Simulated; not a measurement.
## Bilayer HgIBr: surface electronic structure

How far below the vacuum do the levels of bilayer HgIBr lie, and where along the normal do they sit?

Method: DFT, PBEsol, plane-wave PAW, default files, scalar-relativistic, in the first sound run; inputs show where later runs differ.

## 1. Set-up

Symmetry: Cmc2_1, No. 36, orthorhombic system. Conventional cell: a = 5.036 Å, b = 7.126 Å, c = 13.226 Å, α = 90.00°, β = 90.00°, γ = 90.00°. Nearest to Hg lie 1 Br at 2.49 Å and 1 I at 2.64 Å. I has 1 Hg at 2.64 Å nearest. Br has 1 Hg at 2.49 Å nearest. Farther neighbours and most contacts between anions are not listed.

## 2. The crystal that the slab is cut from

The crystal itself, as given and without relaxation, is the reference for what the surface changes.

Contents of input.yaml:

```yaml
crystal:
  lattice:
    - [2.5180209688, -3.5630538295, 0.0]
    - [2.5180209688, 3.5630538295, 0.0]
    - [0.0, 0.0, 13.22607505]
  atoms:
    - { symbol: Hg, position: [0.82972436, 0.17027564, 0.99878171] }
    - { symbol: Hg, position: [0.17027564, 0.82972436, 0.49878171] }
    - { symbol: I, position: [0.89450345, 0.10549655, 0.36604035] }
    - { symbol: I, position: [0.10549655, 0.89450345, 0.86604035] }
    - { symbol: Br, position: [0.56817029, 0.43182971, 0.12317894] }
    - { symbol: Br, position: [0.43182971, 0.56817029, 0.62317894] }
kpoints:
  mp_grid: { grid: [6, 6, 2] }
scf:
  occupations: { method: fermi_dirac, width: 0.02 }
  n_extra_bands: 4
hamiltonian:
  xc: pbesol
  pseudopotentials: { kind: paw }
output:
  forces: true
  stress: true
```

On the command line:

```
$ dft run input.yaml --threads 4 --pin off --max-ram 12288MiB --backend cpu --events-out ev --progress --plain --runs-dir out
```

Numbers of over 12 decimals in the logs are rounded to 6 here.

The log of the run:

```text
scf.n_extra_bands = 4 over 44 filled bands (N_el = 88.0): the run solves 48 bands
Engine: dft, x86_64-unknown-linux-gnu
Pseudopotentials: kind: paw
Pseudopotential: Hg, paw, valence charge 20, recommended cutoff 420 eV (normal), Hg.paw
Pseudopotential: I, paw, valence charge 17, recommended cutoff 420 eV (normal), I.paw
Pseudopotential: Br, paw, valence charge 7, recommended cutoff 420 eV (normal), Br.paw
Functional definition: PBEsol
  exchange = pbesol_x
  correlation = pbesol_c
Crystal: 6 atoms, lattice volume = 237.325 Å³
Basis set: ecut = 420 eV, 4659 PW (Γ), exchange–correlation on 60×60×180 points (8 copies of the dense FFT grid, shifted against one another)
Bands: 48, of which v1, the nominal top of the filled ones, is band 44 counted from 1 (43 counted from 0)
Symmetry: 4 space group operations
Space group: Cmc21 (ITA 36), of the structure as read, at distance tolerance 6.2e-5 Å
k-points: 26 of 72
Non-local potential: Hg, projectors of the file, l = 0: 3, l = 1: 2, l = 2: 2, l = 3: 1
Non-local potential: I, projectors of the file, l = 0: 2, l = 1: 2, l = 2: 2, l = 3: 2
Non-local potential: Br, projectors of the file, l = 0: 2, l = 1: 2, l = 2: 2
PAW form: soft (Blöchl's): semilocal exchange-correlation on the pseudo side does not see the compensation charge
PAW frozen core: Hg, regenerated for the run's functional, and the local potential with it (the file was generated under x = pbe(κ = 0.804, μ = 0.219515), c = pbe(β = 0.066725))
PAW frozen core: I, regenerated for the run's functional, and the local potential with it (the file was generated under x = pbe(κ = 0.804, μ = 0.219515), c = pbe(β = 0.066725))
PAW frozen core: Br, regenerated for the run's functional, and the local potential with it (the file was generated under x = pbe(κ = 0.804, μ = 0.219515), c = pbe(β = 0.066725))
PAW one-centre angular grid: Hg, 590 points (default); XC on 64 Gauss nodes
PAW one-centre angular grid: I, 590 points (default); XC on 64 Gauss nodes
PAW one-centre angular grid: Br, 110 points (default); XC on 64 Gauss nodes
Initial density: superposition of atomic densities (neutral atoms: chi_scale 0, normalization atom), corrected by the library's trained network
Initial wavefunctions: pseudopotential atomic-orbital guess
Functional: x = pbesol(κ = 0.804, μ = 0.123457), c = pbesol(β = 0.046)
SCF iter   1: F=—  HF=-47675.613631 eV  |F-HF|=—  |Δ(HF+E_count)|=         —  Δρ=2.11e-3  dr2=1.19e-2  ethr=1.77e-3  ⟨swp⟩=8.6  Hψ=5721  notcnv=0
preconditioner: auto → Resta (q_TF=auto, 2.312 Å⁻¹)  ε∞=4.9  [insulator: Δε(μ)=2.204 eV  Ē_g=8.767 eV  σ=0.020 eV  W_gap=1.00  n_scr=50 (ndim 8)  ℏωp=17.4 eV  f_vac=0.185  D(μ)=0.00/eV (n_scr^D=0)  ε∞_Penn≈4.9]
SCF iter   2: F=—  HF=-47675.613879 eV  |F-HF|=—  |Δ(HF+E_count)|=   2.49e-4  Δρ=1.08e-3  dr2=3.82e-3  ethr=1.36e-5  ⟨swp⟩=2.7  Hψ=2335  notcnv=0
SCF iter   3: F=—  HF=-47675.613574 eV  |F-HF|=—  |Δ(HF+E_count)|=   3.05e-4  Δρ=2.91e-4  dr2=2.62e-4  ethr=4.34e-6  ⟨swp⟩=2.0  Hψ=1976  notcnv=0
SCF iter   4: F=—  HF=-47675.613625 eV  |F-HF|=—  |Δ(HF+E_count)|=   5.07e-5  Δρ=1.04e-4  dr2=3.91e-5  ethr=2.97e-7  ⟨swp⟩=2.4  Hψ=2283  notcnv=0
SCF iter   5: F=—  HF=-47675.613599 eV  |F-HF|=—  |Δ(HF+E_count)|=   2.54e-5  Δρ=3.27e-5  dr2=4.89e-6  ethr=4.44e-8  ⟨swp⟩=2.0  Hψ=1872  notcnv=0
SCF iter   6: F=—  HF=-47675.613606 eV  |F-HF|=—  |Δ(HF+E_count)|=   6.38e-6  Δρ=1.08e-5  dr2=4.28e-7  ethr=5.55e-9  ⟨swp⟩=2.1  Hψ=1884  notcnv=0
SCF iter   7: F=-47675.613606 eV  HF=-47675.613606 eV  |F-HF|=4.49e-8  |Δ(HF+E_count)|=   6.79e-7  Δρ=2.95e-6  dr2=3.14e-8  ethr=1.14e-10  ⟨swp⟩=5.0  Hψ=4977  notcnv=0
SCF 1 converged in 7 iterations: F = -47675.613606 eV  dr2 = 3.14e-8
  greatest PAW one-centre occupation: 1.000 electrons in one spin orbital (limit 2), on the Hg atom at site 1 (counted from 0), in its partial waves of l = 0
SCF converged after 7 iterations
Free energy (F): -47675.613606 eV
Harris-Foulkes:  -47675.613606 eV  (|F-HF|=4.49e-8)
Internal energy: -47675.613606 eV  (E = F + TS)
E sigma→0 (E₀):  -47675.613606 eV
Fermi energy:    4.606196 eV
--- Per-component energies (eV) ---
  E_band       = -2015.033327
  E_kinetic    = 1846.801502
  E_local      = -13523.499787  (includes V_loc(G=0)·N_el)
  E_nonlocal   = 117.056497
  E_hartree    = 6134.255416
  E_xc         = -1209.897840
  E_vxc        = -980.703399  (∫ρ·V_xc dr)
  E_paw        = -33479.789907  (= ΣΔE_a)
  E_vpaw       = -1743.199825  (= ΣTr[D̂ρ^β])
  E_aug_tail   = 0.001805  (compensation charges beyond the density's cutoff)
  E_ewald      = -7562.207420
  E_core_change = 1.666127  (= ΣΔE_core)
  E_smearing   = -0.000000  (= −TS)
  E_closure    = 0.000000  (closes the sum)
  Σ components = -47675.613606   (vs F -47675.613606, Δ=0.00e0)
--- Forces (eV/Å), atoms counted from 1 ---
  atom   1  Hg    -0.00000000     0.05986364    -0.01741225
  atom   2  Hg     0.00000000    -0.05986364    -0.01741225
  atom   3  I      0.00000000    -0.04221538     0.16230735
  atom   4  I     -0.00000000     0.04221538     0.16230735
  atom   5  Br     0.00000000    -0.14086423    -0.14492183
  atom   6  Br    -0.00000000     0.14086423    -0.14492183
  max |Σ_I F_I| component: 5.35e-5 eV/Å
--- Stress (GPa, compression-positive) ---
       -0.683795       0.000000      -0.000000
        0.000000      -1.097366       0.000000
       -0.000000       0.000000      -1.032877
  P = ⅓ Tr σ = -0.9380 GPa (-9.380 kbar)
```

It took 15 s on 4 threads of Intel Xeon Platinum 8259CL at 2.50GHz (Skylake/Cascade Lake), shared host; peak memory 0.89 GiB.

Numbers from this step:

```yaml
free_energy: -47675.6136 eV
fermi_energy: 4.606 eV
gap_by_band_count: 2.193 eV
symmetry_operations: 4
pressure: -0.9380 GPa
```

The largest force, 0.20 eV/Å, shows that the atoms would still move at this level, mesh and basis.

## 3. Relaxing the atoms

System of this step: HgIBr. The cell holds 6 atoms: 2 I, 2 Hg and 2 Br. Its edges and angles: a = 4.363 Å, b = 4.363 Å, c = 25.014 Å, α = 90.0°, β = 90.0°, γ = 70.5°. It derives from HgIBr. How the cell was made: sheets cut from a layered crystal; 2 sheets. Regions: L1, 1 atom (1 I); L2, 1 atom (1 Hg); L3, 1 atom (1 Br); rest, 3 atoms (1 I, 1 Hg and 1 Br). Vacuum lies along c.

Levels and vacuum steps follow bond lengths, so the atoms are relaxed first. A dipole correction cancels the field between unlike faces. A dispersion term is on, which sets the spacing of the sheets.

Contents of input.yaml:

```yaml
crystal:
  lattice:
    - [4.363001512, 0.0, 0.0]
    - [1.456548428, 4.112693627, 0.0]
    - [0.0, 0.0, 25.0139718146]
  atoms:
    - { symbol: I, position: [0.89450345, 0.89450345, 0.700167568] }
    - { symbol: Hg, position: [0.17027564, 0.17027564, 0.629980906] }
    - { symbol: Br, position: [0.43182971, 0.43182971, 0.564206182] }
    - { symbol: I, position: [0.10549655, 0.10549655, 0.435793818] }
    - { symbol: Hg, position: [0.82972436, 0.82972436, 0.365607156] }
    - { symbol: Br, position: [0.56817029, 0.56817029, 0.299832432] }
kpoints:
  mp_grid: { grid: [6, 6, 1] }
scf:
  occupations: { method: fermi_dirac, width: 0.02 }
  n_extra_bands: 8
hamiltonian:
  xc: pbesol
  pseudopotentials: { kind: paw }
  dispersion: d3bj
output:
  forces: true
  write_potential: true
  volumetric_format: []
efield:
  axis: 3
  dipole_correction: true
relax:
  f_tol: 0.03
  max_steps: 45
```

The log of the run:

```text
[...]
Crystal: 6 atoms, lattice volume = 448.843 Å³
Basis set: ecut = 420 eV, 8765 PW (Γ), exchange–correlation on 60×60×360 points (8 copies of the dense FFT grid, shifted against one another)
Bands: 52, of which v1, the nominal top of the filled ones, is band 44 counted from 1 (43 counted from 0)
Symmetry: 2 space group operations
[...]
k-points: 13 of 36 (time reversal used)
[...]
SCF iter   1: F=—  HF=-47676.703885 eV  |F-HF|=—  |Δ(HF+E_count)|=         —  Δρ=1.47e-3  dr2=2.67e-2  ethr=1.77e-3  p=0.061 e·Å  D=2.45e-2 V/Å  ΔV_dip=-0.61 eV  dr2_dipole=5.29e-3  V_vac-E_F(+/−)=5.26/5.87 eV  ⟨swp⟩=14.2  Hψ=3653  notcnv=0  defer=2
efield: sawtooth ramp at fractional position 0.9500 (placed from the atoms, in the widest stretch of the axis that holds none; the zero of the levels goes with the place), width 0.1000; the density the first Hamiltonian is built on has a dipole p = 0.061 e·Å; the dipole correction subtracts the counter field D = 2.45e-2 V/Å, which shifts the + side's vacuum level by -0.61 eV against the − side's; the planar-averaged density in the ramp window peaks in size at 1.7e-5 e/Å³
[...]
SCF iter   2: F=—  HF=-47676.703953 eV  |F-HF|=—  |Δ(HF+E_count)|=   6.73e-5  Δρ=9.46e-4  dr2=9.23e-3  ethr=3.04e-5  p=0.097 e·Å  D=3.89e-2 V/Å  ΔV_dip=-0.97 eV  dr2_dipole=3.51e-4  V_vac-E_F(+/−)=4.97/5.95 eV  ⟨swp⟩=3.8  Hψ=1352  notcnv=0  defer=24
[...]
SCF iter   6: F=-47676.701547 eV  HF=-47676.701550 eV  |F-HF|=2.76e-6  |Δ(HF+E_count)|=   1.53e-6  Δρ=3.30e-5  dr2=9.20e-6  ethr=2.56e-8  p=0.117 e·Å  D=4.72e-2 V/Å  ΔV_dip=-1.18 eV  dr2_dipole=4.34e-7  V_vac-E_F(+/−)=4.81/5.99 eV  ⟨swp⟩=10.8  Hψ=5722  notcnv=0
SCF 1 converged in 6 iterations: F = -47676.701547 eV  dr2 = 9.20e-6
[...]
relax step   1: F+E_penalty+E_count = -47676.70154721 eV  Δ(F+E_penalty+E_count) = +0.000e0 eV  max|allowed force component| = 3.122e-1 eV/Å  Δτ_max = 0.0000 Å  (6 SCF iters, dr2 threshold 2.25e-5 eV, accepted)
[...]
iter 1 solved again at ethr=6.61e-5 eV; its pass at ethr=3.10e-3 eV (dr2=5.82e-2 eV) is discarded
SCF iter   1: F=—  HF=-47676.760963 eV  |F-HF|=—  |Δ(HF+E_count)|=         —  Δρ=5.07e-3  dr2=5.91e-2  ethr=6.61e-5  p=0.117 e·Å  D=4.72e-2 V/Å  ΔV_dip=-1.18 eV  dr2_dipole=7.74e-4  V_vac-E_F(+/−)=4.72/5.90 eV  ⟨swp⟩=2.8  Hψ=3089  notcnv=0  defer=26
efield: sawtooth ramp at fractional position 0.9500 (handed on by an earlier solve), width 0.1000; the density the first Hamiltonian is built on has a dipole p = 0.117 e·Å; the dipole correction subtracts the counter field D = 4.72e-2 V/Å, which shifts the + side's vacuum level by -1.18 eV against the − side's; the planar-averaged density in the ramp window peaks in size at 3.9e-6 e/Å³
[...]
SCF iter   2: F=—  HF=-47676.749503 eV  |F-HF|=—  |Δ(HF+E_count)|=   1.15e-2  Δρ=2.45e-3  dr2=1.10e-2  ethr=6.61e-5  p=0.103 e·Å  D=4.16e-2 V/Å  ΔV_dip=-1.04 eV  dr2_dipole=5.27e-5  V_vac-E_F(+/−)=4.75/5.80 eV  ⟨swp⟩=3.8  Hψ=1202  notcnv=0  defer=26
[...]
SCF iter   6: F=-47676.748769 eV  HF=-47676.748769 eV  |F-HF|=5.68e-8  |Δ(HF+E_count)|=   8.41e-6  Δρ=1.45e-5  dr2=1.30e-6  ethr=6.92e-9  p=0.104 e·Å  D=4.19e-2 V/Å  ΔV_dip=-1.05 eV  dr2_dipole=9.73e-8  V_vac-E_F(+/−)=4.77/5.82 eV  ⟨swp⟩=12.0  Hψ=6054  notcnv=0
SCF 2 converged in 6 iterations: F = -47676.748769 eV  dr2 = 1.30e-6
relax step   2: F+E_penalty+E_count = -47676.74876947 eV  Δ(F+E_penalty+E_count) = -4.722e-2 eV  max|allowed force component| = 1.629e-1 eV/Å  Δτ_max = 0.1931 Å  (6 SCF iters, dr2 threshold 6.09e-6 eV, accepted)
SCF iter   1: F=—  HF=-47676.815340 eV  |F-HF|=—  |Δ(HF+E_count)|=         —  Δρ=8.10e-3  dr2=1.49e-1  ethr=1.53e-3  p=0.104 e·Å  D=4.19e-2 V/Å  ΔV_dip=-1.05 eV  dr2_dipole=4.82e-4  V_vac-E_F(+/−)=4.77/5.82 eV  ⟨swp⟩=7.9  Hψ=2181  notcnv=0  defer=4
[...]
SCF iter   8: F=-47676.788152 eV  HF=-47676.788152 eV  |F-HF|=1.92e-8  |Δ(HF+E_count)|=   2.59e-7  Δρ=4.55e-6  dr2=1.34e-7  ethr=1.89e-9  p=0.112 e·Å  D=4.51e-2 V/Å  ΔV_dip=-1.13 eV  dr2_dipole=2.13e-8  V_vac-E_F(+/−)=4.77/5.90 eV  ⟨swp⟩=10.6  Hψ=5012  notcnv=0
SCF 3 converged in 8 iterations: F = -47676.788152 eV  dr2 = 1.34e-7
relax step   3: F+E_penalty+E_count = -47676.78815204 eV  Δ(F+E_penalty+E_count) = -3.938e-2 eV  max|allowed force component| = 7.929e-2 eV/Å  Δτ_max = 0.1943 Å  (8 SCF iters, dr2 threshold 1.66e-6 eV, accepted)
[...]
relax step   4: F+E_penalty+E_count = -47676.79295281 eV  Δ(F+E_penalty+E_count) = -4.801e-3 eV  max|allowed force component| = 7.680e-2 eV/Å  Δτ_max = 0.1828 Å  (8 SCF iters, dr2 threshold 1.49e-6 eV, accepted)
[...]
relax step   5: F+E_penalty+E_count = -47676.78847537 eV  Δ(F+E_penalty+E_count) = +4.477e-3 eV  max|allowed force component| = 1.436e-1 eV/Å  Δτ_max = 0.1275 Å  (7 SCF iters, dr2 threshold 1.40e-6 eV, rejected (line search))
SCF iter   1: F=—  HF=-47676.801316 eV  |F-HF|=—  |Δ(HF+E_count)|=         —  Δρ=1.83e-3  dr2=9.34e-3  ethr=1.01e-4  p=0.106 e·Å  D=4.28e-2 V/Å  ΔV_dip=-1.07 eV  dr2_dipole=4.36e-7  V_vac-E_F(+/−)=4.88/5.95 eV  ⟨swp⟩=6.8  Hψ=1929  notcnv=0  defer=27
[...]
SCF iter   7: F=-47676.798814 eV  HF=-47676.798814 eV  |F-HF|=6.79e-8  |Δ(HF+E_count)|=   1.30e-7  Δρ=3.31e-6  dr2=4.88e-8  ethr=1.14e-10  p=0.109 e·Å  D=4.40e-2 V/Å  ΔV_dip=-1.10 eV  dr2_dipole=1.08e-9  V_vac-E_F(+/−)=4.85/5.95 eV  ⟨swp⟩=9.0  Hψ=5113  notcnv=0
SCF 6 converged in 7 iterations: F = -47676.798814 eV  dr2 = 4.88e-8
relax step   6: F+E_penalty+E_count = -47676.79881386 eV  Δ(F+E_penalty+E_count) = -5.861e-3 eV  max|allowed force component| = 1.951e-2 eV/Å  Δτ_max = 0.0618 Å  (7 SCF iters, accepted)
NSCF: frozen V_eff on 13 k-points
the band table was solved once a step of the walk had ended and its energy, with any forces and stress, was formed, with the checks that follow a solve (4160 applications of the Hamiltonian). They found nothing against the state; the energy, forces and stress were not computed again (output.eigenvalues in the input reference)
WARN: The output density's exchange-correlation potential varies sharply where the density is thin. Do not read a vacuum level from v_tot or v_xc, or from such a field of the output density. On a cell that repeats whose density bears no net charge and no dipole along the vacuum's axis use v_es (v_loc + v_h of the components); under efield.dipole_correction with no amplitude use v_es + v_field, which holds any externa [...]
SCF converged after 7 iterations
Free energy (F): -47676.798814 eV
[...]
Internal energy: -47676.798814 eV  (E = F + TS)
E sigma→0 (E₀):  -47676.798814 eV
Fermi energy:    -0.041328 eV
Dipole field:    D = 0.043982 V/Å  (p = 0.109097 e·Å, saw-weighted, corrected)
Work function:   Φ+ = 4.8470 eV   Φ− = 5.9472 eV
Levels:          The Fermi level and band energies are counted from a zero that moves with the ramp; work functions are not
[...]
--- Forces (eV/Å), atoms counted from 1 ---
  atom   1  I     -0.00314516    -0.00222270     0.00865925
  atom   2  Hg    -0.01950983    -0.01378766     0.00840364
  atom   3  Br     0.01665552     0.01177051     0.00395316
  atom   4  I      0.01248230     0.00882128    -0.00333873
  atom   5  Hg     0.00438415     0.00309829    -0.01153267
  atom   6  Br    -0.01089418    -0.00769895    -0.00610593
  max |Σ_I F_I| component: 3.87e-5 eV/Å
--- Band table (eV; the first three rows and the last of 13) ---
  k-point 0: bands = [... 40 lower, -1.6097, -1.5484, -1.2592, -1.1500, 0.9698, 1.8289, 2.8292, 3.3806, ... 4 higher]
  k-point 1: bands = [... 40 lower, -1.6500, -1.5758, -1.3936, -1.1126, 1.2400, 1.9212, 3.2372, 3.7238, ... 4 higher]
  k-point 2: bands = [... 40 lower, -1.6740, -1.6219, -1.3199, -1.0916, 1.2665, 1.9174, 3.4328, 3.9019, ... 4 higher]
  k-point 12: bands = [... 40 lower, -2.1296, -1.9051, -1.4341, -1.3117, 1.0209, 1.7245, 3.4615, 4.0588, ... 4 higher]
--- Relaxed structure (6 steps of the walk, 5 accepted, 0 SCFs on fresh bases) ---
  F+E_penalty+E_count = -47676.79881386 eV   max|allowed force component| = 1.951e-2 eV/Å
  atoms:
    - { symbol: I, position: [0.885342, 0.885342, 0.678523] }
    - { symbol: Hg, position: [0.175457, 0.175457, 0.613160] }
    - { symbol: Br, position: [0.450498, 0.450498, 0.552953] }
    - { symbol: I, position: [0.113765, 0.113765, 0.447395] }
    - { symbol: Hg, position: [0.823520, 0.823520, 0.382372] }
    - { symbol: Br, position: [0.551417, 0.551417, 0.321186] }
```

It took 54 s on 4 threads; peak memory 1.2 GiB.

The steps of the relaxation:

```
step  energy less that of the first step (eV)  largest force component (eV/Å)
   1                                   0.0000                          0.3122
   2                                  -0.0472                          0.1629
   3                                  -0.0866                          0.0793
   4                                  -0.0914                          0.0768
   5                                  -0.0869                          0.1436
   6                                  -0.0973                          0.0195
```

Relaxation step 5 was tried and not accepted.

The run keeps the 2 symmetry operations that it works with, so distortions that break them were not tested.

The atoms that moved most (Å):

```
atom      dx      dy      dz  length
 Br6  -0.097  -0.069   0.534   0.547
  I1  -0.053  -0.038  -0.541   0.545
 Hg2   0.030   0.021  -0.421   0.422
 Hg5  -0.036  -0.026   0.419   0.422
 Br3   0.109   0.077  -0.281   0.311
  I4   0.048   0.034   0.290   0.296
```

The relaxed structure:

```cif
data_structure
_symmetry_space_group_name_H-M 'P 1'
_symmetry_Int_Tables_number 1
_cell_length_a 4.3630
_cell_length_b 4.3630
_cell_length_c 25.0140
_cell_angle_alpha 90.000
_cell_angle_beta 90.000
_cell_angle_gamma 70.498
_cell_volume 448.84
loop_
_atom_site_label
_atom_site_type_symbol
_atom_site_fract_x
_atom_site_fract_y
_atom_site_fract_z
_atom_site_occupancy
I1 I 0.88534 0.88534 0.67852 1
Hg2 Hg 0.17546 0.17546 0.61316 1
Br3 Br 0.45050 0.45050 0.55295 1
I4 I 0.11377 0.11377 0.44739 1
Hg5 Hg 0.82352 0.82352 0.38237 1
Br6 Br 0.55142 0.55142 0.32119 1
```

This step gave:

```
free energy                                                         : -47676.7988 eV
Fermi energy                                                        : -0.04133 eV
symmetry operations                                                 : 2
gap on the k-mesh                                                   : 2.061 eV
ionisation potential, upper face                                    : 5.897 eV
upper vacuum level less the lowest empty level (Kohn–Sham affinity) : 3.835 eV
ionisation potential, lower face                                    : 6.998 eV
```

The relaxation ends 16 meV an atom lower, with a largest force component of 0.020 eV/Å.

[end of part 1 of 6]

[Logs are printed without paths, hosts, clocks, repeated set-up lines and the standing remarks that a program may print on its own settings, such as how far it seeks lower states.]

[Hosts, paths, dates, database ids (printed as entryN), source tags and the programs' standing remarks are cut or masked in the printed files.]

[Maps of the electrostatic potential energy from the program leave out the sawtooth potential of an applied field or a dipole correction, so their vacuum need not be flat; work functions include it.]
